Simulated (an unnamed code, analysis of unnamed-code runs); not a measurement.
# Charge state −1 of Zn_Al in Al2ZnS4 (Fd-3m)

One charge state (−1) of a antisite in Al2ZnS4 (Fd-3m), run in a cell of 56 host atoms with 1 Al taken out and 1 Zn put in.

Method: plane-wave PAW DFT, PBEsol; relaxation and single points of a defect supercell at fixed charge in a uniform background, in the unnamed code.

## Step 1: The starting structure

The cell holds 56 atoms: 15 Al, 9 Zn and 32 S. Cell: a = 9.974 Å, b = 9.974 Å, c = 9.974 Å, α = 90.0°, β = 90.0°, γ = 90.0°. It derives from Al2ZnS4 (space group Fd-3m). Nearest the centre at fractional (0.625, 0.625, 0.625): Zn12 at 0.00 Å, S26 at 2.41 Å, S51 at 2.41 Å, S56 at 2.41 Å, S44 at 2.41 Å, S40 at 2.41 Å, S48 at 2.41 Å, Al8 at 3.53 Å. The cell carries charge −1.

The host's dielectric constants go in as inputs: 6.54 for the electrons alone, 11.03 with the ions, from a response run on this crystal (DFPT, PBEsol) at that run's own cell.

The cell's shortest repeat is 10.0 Å.

## Step 2: Relaxing the atoms, PBEsol

Random displacements of about 0.05 Å break the site symmetry at the start, so that the relaxation can reach a distorted minimum if there is one. Forces are taken at the zone centre alone. The cell holds 1 electron more than the neutral one, with a uniform background that keeps it neutral on the whole.

Input file qm1.relax_smeared/input.yaml:

```yaml
crystal:
  lattice:
    - [9.97351626, 0.0, 0.0]
    - [0.0, 9.97351626, 0.0]
    - [0.0, 0.0, 9.97351626]
  atoms:
    - { symbol: Al, position: [0.375, 0.375, 0.625] }
    - { symbol: Al, position: [0.375, 0.875, 0.125] }
    - { symbol: Al, position: [0.875, 0.375, 0.125] }
    - { symbol: Al, position: [0.875, 0.875, 0.625] }
    - { symbol: Al, position: [0.375, 0.125, 0.875] }
    - { symbol: Al, position: [0.375, 0.625, 0.375] }
    - { symbol: Al, position: [0.875, 0.125, 0.375] }
    - { symbol: Al, position: [0.875, 0.625, 0.875] }
    - { symbol: Al, position: [0.125, 0.125, 0.625] }
    - { symbol: Al, position: [0.125, 0.625, 0.125] }
    - { symbol: Al, position: [0.625, 0.125, 0.125] }
    - { symbol: Al, position: [0.625, 0.625, 0.625] }
    - { symbol: Al, position: [0.125, 0.375, 0.875] }
    - { symbol: Al, position: [0.125, 0.875, 0.375] }
    - { symbol: Al, position: [0.625, 0.375, 0.375] }
    - { symbol: Al, position: [0.625, 0.875, 0.875] }
    - { symbol: Zn, position: [0.25, 0.25, 0.25] }
    - { symbol: Zn, position: [0.25, 0.75, 0.75] }
    - { symbol: Zn, position: [0.75, 0.25, 0.75] }
    - { symbol: Zn, position: [0.75, 0.75, 0.25] }
    - { symbol: Zn, position: [0.0, 0.0, 0.0] }
    - { symbol: Zn, position: [0.0, 0.5, 0.5] }
    - { symbol: Zn, position: [0.5, 0.0, 0.5] }
    - { symbol: Zn, position: [0.5, 0.5, 0.0] }
    - { symbol: S, position: [0.38407402, 0.11592598, 0.11592598] }
    - { symbol: S, position: [0.38407402, 0.61592598, 0.61592598] }
    - { symbol: S, position: [0.88407402, 0.11592598, 0.61592598] }
    - { symbol: S, position: [0.88407402, 0.61592598, 0.11592598] }
    - { symbol: S, position: [0.36592598, 0.36592598, 0.86592598] }
    - { symbol: S, position: [0.36592598, 0.86592598, 0.36592598] }
    - { symbol: S, position: [0.86592598, 0.36592598, 0.36592598] }
    - { symbol: S, position: [0.86592598, 0.86592598, 0.86592598] }
    - { symbol: S, position: [0.38407402, 0.38407402, 0.38407402] }
    - { symbol: S, position: [0.38407402, 0.88407402, 0.88407402] }
    - { symbol: S, position: [0.88407402, 0.38407402, 0.88407402] }
    - { symbol: S, position: [0.88407402, 0.88407402, 0.38407402] }
    - { symbol: S, position: [0.36592598, 0.13407402, 0.63407402] }
    - { symbol: S, position: [0.36592598, 0.63407402, 0.13407402] }
    - { symbol: S, position: [0.86592598, 0.13407402, 0.13407402] }
    - { symbol: S, position: [0.86592598, 0.63407402, 0.63407402] }
    - { symbol: S, position: [0.13407402, 0.36592598, 0.63407402] }
    - { symbol: S, position: [0.13407402, 0.86592598, 0.13407402] }
    - { symbol: S, position: [0.63407402, 0.36592598, 0.13407402] }
    - { symbol: S, position: [0.63407402, 0.86592598, 0.63407402] }
    - { symbol: S, position: [0.13407402, 0.13407402, 0.86592598] }
    - { symbol: S, position: [0.13407402, 0.63407402, 0.36592598] }
    - { symbol: S, position: [0.63407402, 0.13407402, 0.36592598] }
    - { symbol: S, position: [0.63407402, 0.63407402, 0.86592598] }
    - { symbol: S, position: [0.11592598, 0.38407402, 0.11592598] }
    - { symbol: S, position: [0.11592598, 0.88407402, 0.61592598] }
    - { symbol: S, position: [0.61592598, 0.38407402, 0.61592598] }
    - { symbol: S, position: [0.61592598, 0.88407402, 0.11592598] }
    - { symbol: S, position: [0.11592598, 0.11592598, 0.38407402] }
    - { symbol: S, position: [0.11592598, 0.61592598, 0.88407402] }
    - { symbol: S, position: [0.61592598, 0.11592598, 0.88407402] }
    - { symbol: S, position: [0.61592598, 0.61592598, 0.38407402] }
  supercell: [1, 1, 1]
  defects: [{ substitution: { at: 11, symbol: Zn } }]
total_charge: -1
basis:
  ecutwfc: 420
  xc_grid: 2
hamiltonian:
  xc: pbesol
  pseudopotentials: { kind: paw, paw: { folder: soft_1 }, xc_functional: pbe }
kpoints:
  mp_grid: { grid: [1, 1, 1] }
scf:
  occupations: { method: fermi_dirac, width: 0.01 }
  max_iter: 60
output:
  forces: true
  charged_corrections: { epsilon: 6.54, static_epsilon: 11.03 }
relax:
  f_tol: 0.01
  max_steps: 80
  random_displacement: { amplitude: 0.05, seed: 9932 }
checkpoint:
  write: "../qm1.relax_smeared.run"
  compress: false
  write_wavefunctions: true
  write_every: 100000
```

Command:

```
> dft run input.yaml --threads 4 --pin off --max-ram 7536MiB --backend cpu --events-out ev --progress --plain --runs-dir out
```

Numbers of over 12 decimals in the logs are rounded to 6 here.

Log:

```text
[... repeated set-up lines and file paths are left out, and long positions are rounded to six places ...]
Engine: dft, aarch64-unknown-linux-gnu
Pseudopotentials: kind: paw
Pseudopotential: Al, paw, valence charge 3, recommended cutoff 420 eV (normal), soft_1/Al.paw
Pseudopotential: Zn, paw, valence charge 12, recommended cutoff 420 eV (normal), soft_1/Zn.paw
Pseudopotential: S, paw, valence charge 6, recommended cutoff 420 eV (normal), soft_1/S.paw
Functional definition: PBEsol
  exchange = pbesol_x
  correlation = pbesol_c
Crystal: 56 atoms, lattice volume = 992.076 Å³
Basis set: ecut = 420 eV, 19381 PW (Γ), exchange–correlation on 144×144×144 points (8 copies of the dense FFT grid, shifted against one another)
Bands: 229, of which v1, the nominal top of the filled ones, is band 173 counted from 1 (172 counted from 0)
Symmetry: 1 space group operations
k-points: 1
Non-local potential: Al, projectors of the file, l = 0: 2, l = 1: 2, l = 2: 1
Non-local potential: Zn, projectors of the file, l = 0: 2, l = 1: 2, l = 2: 3, l = 3: 1
Non-local potential: S, projectors of the file, l = 0: 2, l = 1: 2, l = 2: 1
PAW form: soft (Blöchl's): semilocal exchange-correlation on the pseudo side does not see the compensation charge
PAW frozen core: Al, regenerated for the run's functional, and the local potential with it (the file was generated under x = pbe(κ = 0.804, μ = 0.219515), c = pbe(β = 0.066725))
PAW frozen core: Zn, regenerated for the run's functional, and the local potential with it (the file was generated under x = pbe(κ = 0.804, μ = 0.219515), c = pbe(β = 0.066725))
PAW frozen core: S, regenerated for the run's functional, and the local potential with it (the file was generated under x = pbe(κ = 0.804, μ = 0.219515), c = pbe(β = 0.066725))
PAW one-centre angular grid: Al, 110 points (default); XC on 64 Gauss nodes
PAW one-centre angular grid: Zn, 590 points (default); XC on 64 Gauss nodes
PAW one-centre angular grid: S, 110 points (default); XC on 64 Gauss nodes
Initial density: superposition of atomic densities (chi_scale 0.1, normalization cell, long waves kept (reshape's long-wave potential 0.18 eV rms))
Initial wavefunctions: pseudopotential atomic-orbital guess
Functional: x = pbesol(κ = 0.804, μ = 0.123457), c = pbesol(β = 0.046)
SCF iter   1: F=—  HF=-65765.879723 eV  |F-HF|=—  |Δ(HF+E_count)|=         —  Δρ=4.47e-2  dr2=1.64e1  ethr=3.10e-3  ⟨swp⟩=9.0  Hψ=1251  notcnv=0  defer=41
preconditioner: auto → Resta (q_TF=auto, 2.289 Å⁻¹)  ε∞=4.9  [insulator: Δε(μ)=2.643 eV  Ē_g=11.038 eV  σ=0.010 eV  W_gap=1.00  n_scr=202 (ndim 8)  ℏωp=21.9 eV  f_vac=0.000  D(μ)=0.00/eV (n_scr^D=0)  ε∞_Penn≈4.9]
SCF iter   2: F=—  HF=-65762.012227 eV  |F-HF|=—  |Δ(HF+E_count)|=    3.87e0  Δρ=1.99e-2  dr2=3.63e0  ethr=3.10e-3  ⟨swp⟩=2.0  Hψ=409  notcnv=0  defer=51
SCF iter   3: F=—  HF=-65761.274410 eV  |F-HF|=—  |Δ(HF+E_count)|=   7.38e-1  Δρ=1.26e-2  dr2=9.70e-1  ethr=1.05e-3  ⟨swp⟩=3.0  Hψ=412  notcnv=0  defer=51
SCF iter   4: F=—  HF=-65760.909186 eV  |F-HF|=—  |Δ(HF+E_count)|=   3.65e-1  Δρ=3.65e-3  dr2=8.16e-2  ethr=2.80e-4  ⟨swp⟩=2.0  Hψ=324  notcnv=0  defer=51
SCF iter   5: F=—  HF=-65760.917601 eV  |F-HF|=—  |Δ(HF+E_count)|=   8.41e-3  Δρ=6.72e-4  dr2=4.91e-3  ethr=2.36e-5  ⟨swp⟩=2.0  Hψ=409  notcnv=0  defer=51
SCF iter   6: F=—  HF=-65760.919384 eV  |F-HF|=—  |Δ(HF+E_count)|=   1.78e-3  Δρ=4.79e-4  dr2=1.37e-3  ethr=1.42e-6  ⟨swp⟩=2.0  Hψ=323  notcnv=0  defer=51
SCF iter   7: F=—  HF=-65760.920380 eV  |F-HF|=—  |Δ(HF+E_count)|=   9.96e-4  Δρ=2.20e-4  dr2=3.68e-4  ethr=3.97e-7  ⟨swp⟩=2.0  Hψ=323  notcnv=0  defer=51
SCF iter   8: F=—  HF=-65760.920486 eV  |F-HF|=—  |Δ(HF+E_count)|=   1.06e-4  Δρ=8.13e-5  dr2=8.60e-5  ethr=1.06e-7  ⟨swp⟩=2.0  Hψ=319  notcnv=0  defer=51
SCF iter   9: F=—  HF=-65760.920529 eV  |F-HF|=—  |Δ(HF+E_count)|=   4.25e-5  Δρ=2.91e-5  dr2=6.33e-6  ethr=2.49e-8  ⟨swp⟩=2.0  Hψ=307  notcnv=0  defer=51
SCF iter  10: F=-65760.920529 eV  HF=-65760.920530 eV  |F-HF|=1.52e-6  |Δ(HF+E_count)|=   1.89e-6  Δρ=1.95e-5  dr2=2.02e-6  ethr=7.23e-10  ⟨swp⟩=5.0  Hψ=847  notcnv=0
SCF 1 converged in 10 iterations: F = -65760.920529 eV  dr2 = 2.02e-6
  greatest PAW one-centre occupation: 0.988 electrons in one spin orbital (limit 2), on the Zn atom at site 11 (counted from 0), in its partial waves of l = 2
relax step   1: F+E_penalty+E_count = -65760.92052897 eV  Δ(F+E_penalty+E_count) = +0.000e0 eV  max|allowed force component| = 1.105e0 eV/Å  Δτ_max = 0.0000 Å  (10 SCF iters, dr2 threshold 2.50e-6 eV, accepted)
[... the SCF cycles and remarks between the steps are left out from here to the last step ...]
relax step   2: F+E_penalty+E_count = -65761.49165158 eV  Δ(F+E_penalty+E_count) = -5.711e-1 eV  max|allowed force component| = 3.997e-1 eV/Å  Δτ_max = 0.0902 Å  (6 SCF iters, dr2 threshold 7.64e-5 eV, accepted)
relax step   3: F+E_penalty+E_count = -65761.67146192 eV  Δ(F+E_penalty+E_count) = -1.798e-1 eV  max|allowed force component| = 2.859e-2 eV/Å  Δτ_max = 0.0596 Å  (6 SCF iters, dr2 threshold 9.99e-6 eV, accepted)
SCF iter   1: F=—  HF=-65761.670898 eV  |F-HF|=—  |Δ(HF+E_count)|=         —  Δρ=3.20e-4  dr2=5.52e-4  ethr=2.06e-6  ⟨swp⟩=7.0  Hψ=722  notcnv=0  defer=51
SCF iter   2: F=—  HF=-65761.670763 eV  |F-HF|=—  |Δ(HF+E_count)|=   1.35e-4  Δρ=1.72e-4  dr2=1.47e-4  ethr=1.60e-7  ⟨swp⟩=2.0  Hψ=367  notcnv=0  defer=51
SCF iter   3: F=—  HF=-65761.670728 eV  |F-HF|=—  |Δ(HF+E_count)|=   3.46e-5  Δρ=3.00e-5  dr2=6.74e-6  ethr=4.26e-8  ⟨swp⟩=2.0  Hψ=319  notcnv=0  defer=51
SCF iter   4: F=—  HF=-65761.672409 eV  |F-HF|=—  |Δ(HF+E_count)|=   1.68e-3  Δρ=2.19e-5  dr2=2.83e-6  ethr=1.95e-9  ⟨swp⟩=2.0  Hψ=351  notcnv=0  defer=51
SCF iter   5: F=—  HF=-65761.672408 eV  |F-HF|=—  |Δ(HF+E_count)|=   1.09e-6  Δρ=3.43e-6  dr2=2.01e-7  ethr=8.17e-10  ⟨swp⟩=2.0  Hψ=318  notcnv=0  defer=51
SCF iter   6: F=-65761.672408 eV  HF=-65761.672408 eV  |F-HF|=9.27e-9  |Δ(HF+E_count)|=   7.76e-9  Δρ=1.34e-6  dr2=3.00e-8  ethr=2.89e-11  ⟨swp⟩=5.0  Hψ=783  notcnv=0
SCF 4 converged in 6 iterations: F = -65761.672408 eV  dr2 = 3.00e-8
relax step   4: F+E_penalty+E_count = -65761.67240770 eV  Δ(F+E_penalty+E_count) = -9.458e-4 eV  max|allowed force component| = 2.176e-3 eV/Å  Δτ_max = 0.0069 Å  (6 SCF iters, accepted)
NSCF: frozen V_eff on 1 k-points
the band table was solved once a step of the walk had ended and its energy, with any forces and stress, was formed, with the checks that follow a solve (1174 applications of the Hamiltonian). They found nothing against the state; [...]
SCF converged after 6 iterations
Free energy (F): -65761.672408 eV
Harris-Foulkes:  -65761.672408 eV  (|F-HF|=9.27e-9)
Internal energy: -65761.672408 eV  (E = F + TS)
E sigma→0 (E₀):  -65761.672408 eV
Fermi energy:    7.548991 eV
--- Per-component energies (eV) ---
  E_band       = 332.109597
  E_kinetic    = 5146.524499
  E_local      = -24533.912213  (includes V_loc(G=0)·N_el)
  E_nonlocal   = 8634.869219
  E_hartree    = 9413.670496
  E_xc         = -4122.728707
  E_vxc        = -3605.753704  (∫ρ·V_xc dr)
  E_paw        = -42542.017232  (= ΣΔE_a)
  E_vpaw       = -4136.959241  (= ΣTr[D̂ρ^β])
  E_aug_tail   = -0.002166  (compensation charges beyond the density's cutoff)
  E_ewald      = -17767.521972
  E_core_change = 9.445668  (= ΣΔE_core)
  E_smearing   = -0.000000  (= −TS)
  E_closure    = 0.000000  (closes the sum)
  E_deformation_potential = -13.366439  (in the stress; not in F)
  Σ components = -65761.672408   (vs F -65761.672408, Δ=0.00e0)
--- Forces (eV/Å), atoms counted from 1 ---
  atom   1  Al     0.00154710     0.00186890     0.00033218
  atom   2  Al     0.00039950    -0.00069256     0.00010732
  [... 5 atoms left out ...]
  atom   8  Al    -0.00129615    -0.00011660    -0.00159914
  [... 3 atoms left out ...]
  atom  12  Zn    -0.00013225    -0.00035869     0.00096380
  [... 2 atoms left out ...]
  atom  15  Al     0.00032703     0.00181591     0.00141167
  atom  16  Al    -0.00027518    -0.00128368    -0.00185850
  [... 9 atoms left out ...]
  atom  26  S      0.00084642    -0.00125642    -0.00171194
  [... 13 atoms left out ...]
  atom  40  S     -0.00073392     0.00156154     0.00159877
  [... 3 atoms left out ...]
  atom  44  S      0.00165427    -0.00095698     0.00168685
  [... 3 atoms left out ...]
  atom  48  S      0.00179634     0.00156948    -0.00057240
  [... 2 atoms left out ...]
  atom  51  S     -0.00166112     0.00091564    -0.00163006
  [... 4 atoms left out ...]
  atom  56  S     -0.00156020    -0.00158207     0.00074322
  max |Σ_I F_I| component: 2.30e-5 eV/Å
--- Charged-cell corrections in eV (Makov–Payne, q = -1.000 e, ε = 11.030) ---
  F (periodic)     = -65761.672408  (uncorrected; the corrections below are reported, never added to it)
  E_corr1          = +0.185696  (monopole, q²α_M/2εL)
  F Makov-Payne    = -65761.486712  (F + E_corr1; no measured alignment; for a localised charge, not one spread in a band: unchecked)
  no potential alignment in this run, which stands beside a crystal: run the host's input off dft write-host-input, and read the two finished runs by dft place-levels (neither reads a slab, a wire or a sheet, whose cell leaves a vacuum)
--- Band table (eV) ---
  k-point 0: bands = ["-7.6549", "-6.9048", "-6.9047", "-6.8820", [... 221 left out ...] "13.6381", "13.6402", "13.6403", "13.6635"]
--- Relaxed structure (4 steps of the walk, 4 accepted, 0 SCFs on fresh bases) ---
  F+E_penalty+E_count = -65761.67240770 eV   max|allowed force component| = 2.176e-3 eV/Å
  atoms:
    - { symbol: Al, position: [0.376267, 0.375814, 0.625546] }
    - { symbol: Al, position: [0.375371, 0.874465, 0.125116] }
    [... 5 atoms left out ...]
    - { symbol: Al, position: [0.873992, 0.624257, 0.873980] }
    [... 3 atoms left out ...]
    - { symbol: Zn, position: [0.625140, 0.624726, 0.625052] }
    [... 2 atoms left out ...]
    - { symbol: Al, position: [0.625567, 0.375813, 0.376237] }
    - { symbol: Al, position: [0.624700, 0.873559, 0.873991] }
    [... 9 atoms left out ...]
    - { symbol: S, position: [0.378227, 0.613799, 0.614223] }
    [... 13 atoms left out ...]
    - { symbol: S, position: [0.872037, 0.635590, 0.635995] }
    [... 3 atoms left out ...]
    - { symbol: S, position: [0.636024, 0.871617, 0.635997] }
    [... 3 atoms left out ...]
    - { symbol: S, position: [0.636010, 0.635581, 0.871985] }
    [... 2 atoms left out ...]
    - { symbol: S, position: [0.614252, 0.377793, 0.614220] }
    [... 4 atoms left out ...]
    - { symbol: S, position: [0.614237, 0.613804, 0.378192] }
```

It took 18 s on 4 threads of Arm Neoverse V2, shared host; peak memory 1.1 GiB; 67 s of CPU time.

The steps of the relaxation:

```tsv
step	energy less that of the first step (eV)	largest force component (eV/Å)
1	0.0000	1.1054
2	-0.5711	0.3997
3	-0.7509	0.0286
4	-0.7519	0.0022
```

The atoms that moved most (Å, from the sites as typed, ahead of the random displacement, the mean shift of all atoms taken out):

```tsv
atom	dx	dy	dz	length
S56	-0.018	-0.018	-0.060	0.065
S44	0.018	0.060	0.018	0.065
S26	-0.060	-0.018	-0.018	0.065
S51	-0.018	-0.060	-0.018	0.065
S40	0.060	0.018	0.018	0.065
S48	0.018	0.018	0.059	0.065
Zn19	-0.020	-0.014	-0.020	0.032
Zn24	0.020	0.020	0.014	0.032
```

The largest force component ends at 0.0022 eV/Å, within the tolerance of 0.01 eV/Å. The energy fell by 0.75 eV, counted from the randomly displaced start.

Neighbours of Zn12 at the end:

```tsv
atom	distance (Å)
S56	2.467
S44	2.467
S40	2.467
S26	2.467
S51	2.468
S48	2.468
Al6	3.510
Al4	3.510
Al15	3.510
Al16	3.510
Al8	3.511
Al1	3.511
```

(Part 1 of 2 ends here.)

[Logs are printed without paths, hosts, clocks, repeated set-up lines and the standing remarks that a program may print on its own settings, such as how far it seeks lower states.]

[Hosts, paths, dates, database ids (printed as entryN), source tags and the programs' standing remarks are cut or masked in the printed files.]

[A defect's name tells the site on which it was built; relaxed atoms can leave that site.]

[For some hosts the program warned that the k-mesh of the response run may be too coarse for force constants and the static dielectric constant; such warnings are not shown here.]
